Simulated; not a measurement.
**NiI2: parallel and opposed starts**

Aim: find out whether NiI2 carries moments, and which collinear order costs least.

Calculated with an electronic-structure code; PBE with U = 6 eV on Ni d; plane-wave spin-polarised DFT, collinear, PAW, self-consistent single point; PAW set soft_1.

This is a report of a sequence of runs, with most program output left out.

The database entry behind the starting cell differs from later determinations by our own check (c about 0.7 % short), so it need not match the best structure at ambient conditions.

## Step 1: Starting point

Symmetry: R-3m, No. 166, trigonal system. Conventional cell: a = 3.903 Å, b = 3.903 Å, c = 19.670 Å, α = 90.00°, β = 90.00°, γ = 120.00°. Nearest to Ni lie 6 I at 2.79 Å. Nearest to I lie 3 Ni at 2.79 Å. Farther neighbours and most contacts between anions are not listed.

## Step 2: Start 1: ferro +

The density is converged from the given moments; the state reached depends on that start.

All moments start parallel, the simplest order.

File input.yaml:

```yaml
crystal:
  lattice:
    - [1.9515, 1.1266990503, 6.5566666667]
    - [-1.9515, 1.1266990503, 6.5566666667]
    - [0.0, -2.2533981006, 6.5566666667]
  atoms:
    - { symbol: Ni, position: [0.0, 0.0, 0.0], spin: 2.0 }
    - { symbol: I, position: [0.25, 0.25, 0.25] }
    - { symbol: I, position: [0.75, 0.75, 0.75] }
magnetization:
  spin_polarized: true
kpoints:
  mp_grid: { grid: [8, 8, 8] }
hamiltonian:
  xc: pbe
  hubbard:
    sites: [{ species: Ni, l: d, u_eff: 6.0 }]
    projectors: ortho-atomic
  pseudopotentials: { kind: paw, paw: { folder: soft_1 } }
scf:
  occupations: { method: fermi_dirac, width: 0.05 }
checkpoint:
  write: ground.run
  compress: false
  write_wavefunctions: false
  write_every: 100000
```

Started as:

```bash
dft run input.yaml --threads 4 --pin off --max-ram 8192MiB --backend cpu --events-out ev --progress --plain --runs-dir out
```

The job ended after 26 s (4 threads of Arm Neoverse V1, shared host; peak memory 1.4 GiB; 99 s of CPU time).

Site moment by atom:

```tsv
atom	site moment (μB)
Ni1	1.53
I2	0.15
I3	0.15
```

The run ends ferromagnetic, with moments up to 1.53 μB.

## Step 3: Start 2: antiferro q=(0,0,1/2) +−

Wavevectors q are in fractions of the reciprocal vectors of the first cell as typed.

Now an order with opposed moments, at the same cutoff and smearing.

The shells start from the occupation matrices of the lowest run so far, in the hope that the orders share one orbital state.

This order needs a doubled cell of 6 atoms.

File input.yaml:

```yaml
crystal:
  lattice:
    - [1.9515, 1.1266990503, 6.5566666667]
    - [-1.9515, 1.1266990503, 6.5566666667]
    - [0.0, -4.5067962012, 13.1133333334]
  atoms:
    - { symbol: Ni, position: [0.0, 0.0, 0.0], spin: 2.0 }
    - { symbol: Ni, position: [0.0, 0.0, 0.5], spin: -2.0 }
    - { symbol: I, position: [0.25, 0.25, 0.125] }
    - { symbol: I, position: [0.25, 0.25, 0.625] }
    - { symbol: I, position: [0.75, 0.75, 0.375] }
    - { symbol: I, position: [0.75, 0.75, 0.875] }
magnetization:
  spin_polarized: true
kpoints:
  mp_grid: { grid: [8, 8, 4] }
hamiltonian:
  xc: pbe
  hubbard:
    occupation_matrices:
      a0_more:
        matrix:
          - [0.9973, 0.0, 0.0, 0.0, 0.0]
          - [0.0, 0.9979, 0.0, 0.0, -0.0003]
          - [0.0, 0.0, 0.9979, -0.0003, 0.0]
          - [0.0, 0.0, -0.0003, 0.9973, 0.0]
          - [0.0, -0.0003, 0.0, 0.0, 0.9973]
      a0_less:
        matrix:
          - [0.9948, 0.0, 0.0, 0.0, 0.0]
          - [0.0, 0.4967, 0.0, 0.0, 0.3376]
          - [0.0, 0.0, 0.4967, 0.3376, 0.0]
          - [0.0, 0.0, 0.3376, 0.7658, 0.0]
          - [0.0, 0.3376, 0.0, 0.0, 0.7658]
    sites:
      - { site: 0, l: d, u_eff: 6.0, starting_ns: [{ spin: up, occupation_matrix: a0_more }, { spin: down, occupation_matrix: a0_less }] }
      - { site: 1, l: d, u_eff: 6.0, starting_ns: [{ spin: up, occupation_matrix: a0_less }, { spin: down, occupation_matrix: a0_more }] }
    projectors: ortho-atomic
  pseudopotentials: { kind: paw, paw: { folder: soft_1 } }
scf:
  occupations: { method: fermi_dirac, width: 0.05 }
  lower_state_search: "off"
checkpoint:
  write: ground.run
  compress: false
  write_wavefunctions: false
  write_every: 100000
```

The job ended after 22 s (4 threads; peak memory 1.6 GiB; 88 s of CPU time).

Site moment by atom:

```tsv
atom	site moment (μB)
Ni1	1.52
Ni2	-1.52
I3	0.05
I4	-0.05
I5	-0.05
I6	0.05
```

The run ends antiferromagnetic, with moments up to 1.52 μB, 0.301 meV an atom below the first run in free energy.

## Step 4: Start 3: ferro +

An open shell under U can end in several orbital states, so this order is run again from the occupation matrices of the lowest run so far.

File input.yaml:

```yaml
crystal:
  lattice:
    - [1.9515, 1.1266990503, 6.5566666667]
    - [-1.9515, 1.1266990503, 6.5566666667]
    - [0.0, -2.2533981006, 6.5566666667]
  atoms:
    - { symbol: Ni, position: [0.0, 0.0, 0.0], spin: 2.0 }
    - { symbol: I, position: [0.25, 0.25, 0.25] }
    - { symbol: I, position: [0.75, 0.75, 0.75] }
magnetization:
  spin_polarized: true
kpoints:
  mp_grid: { grid: [8, 8, 8] }
hamiltonian:
  xc: pbe
  hubbard:
    occupation_matrices:
      a0_more:
        matrix:
          - [0.9971, 0.0, 0.0, -0.0001, 0.0]
          - [0.0, 0.9977, 0.0, 0.0, -0.0002]
          - [0.0, 0.0, 0.9978, -0.0003, 0.0]
          - [-0.0001, 0.0, -0.0003, 0.9971, 0.0]
          - [0.0, -0.0002, 0.0, 0.0, 0.997]
      a0_less:
        matrix:
          - [0.9949, 0.0, 0.0014, -0.0008, 0.0]
          - [0.0, 0.5063, 0.0, 0.0, 0.3343]
          - [0.0014, 0.0, 0.4938, 0.3414, 0.0]
          - [-0.0008, 0.0, 0.3414, 0.7621, 0.0]
          - [0.0, 0.3343, 0.0, 0.0, 0.7662]
    sites:
      - { site: 0, l: d, u_eff: 6.0, starting_ns: [{ spin: up, occupation_matrix: a0_more }, { spin: down, occupation_matrix: a0_less }] }
    projectors: ortho-atomic
  pseudopotentials: { kind: paw, paw: { folder: soft_1 } }
scf:
  occupations: { method: fermi_dirac, width: 0.05 }
  lower_state_search: "off"
checkpoint:
  write: ground.run
  compress: false
  write_wavefunctions: false
  write_every: 100000
```

The job ended after 17 s (4 threads; peak memory 0.89 GiB; 66 s of CPU time).

Site moment by atom:

```tsv
atom	site moment (μB)
Ni1	1.53
I2	0.15
I3	0.15
```

The run ends ferromagnetic, with moments up to 1.53 μB.

It ends on the same state as the earlier run of this order.

## Step 5: Ranking

Lowest of the starts tried; no proof of the ground state. Ranking, by row:

```tsv
typed order	final state	order kept	energy over the lowest (meV an atom)	energy (meV a magnetic atom)	largest moment (μB)	net moment (μB a cell)	atoms
antiferro q=(0,0,1/2) +-	antiferromagnetic	yes	0	0	1.524	0	6
ferro +	ferromagnetic	yes	0.301	0.903	1.528	2	3
```

## Step 6: Results

```yaml
lowest_state_found: antiferromagnetic (typed antiferro q=(0,0,1/2) +−)
largest_site_moment_in_that_state: 1.52 μB
net_moment_a_cell_in_that_state: 0 μB
next_state: ferromagnetic, 0.903 meV a magnetic atom higher
```

In words: Of the runs that finished, the antiferromagnetic state from the start «antiferro q=(0,0,1/2) +−» lies lowest, with moments up to 1.52 μB, 0.90 meV a magnetic atom below the next, a ferromagnetic state. The two lowest states lie so close that the mesh, the functional or spin–orbit coupling could swap them. The moments on Ni change by no more than 1 % between the orders, so they keep their size.

What this leaves open: Only 2 distinct collinear end states were compared; further patterns, canted and longer-period orders are not in the ranking. The cell is a database entry; whether it is the phase that this substance takes at low temperature was not checked, so the results belong to this structure alone. The program's own search for lower states was off in the run that this rests on.

[Logs and program files are shortened in this print: banners, set-up blocks, solver, clock and traceback lines can be left out without a mark of their own.]

[Logs are printed without paths, hosts, clocks, repeated set-up lines and the standing remarks that a program may print on its own settings, such as how far it seeks lower states.]

[Hosts, paths, dates, database ids (printed as entryN), source tags and the programs' standing remarks are cut or masked in the printed files.]

[Where a cell is said to come from a database of computed structures, the database is the Materials Project.]
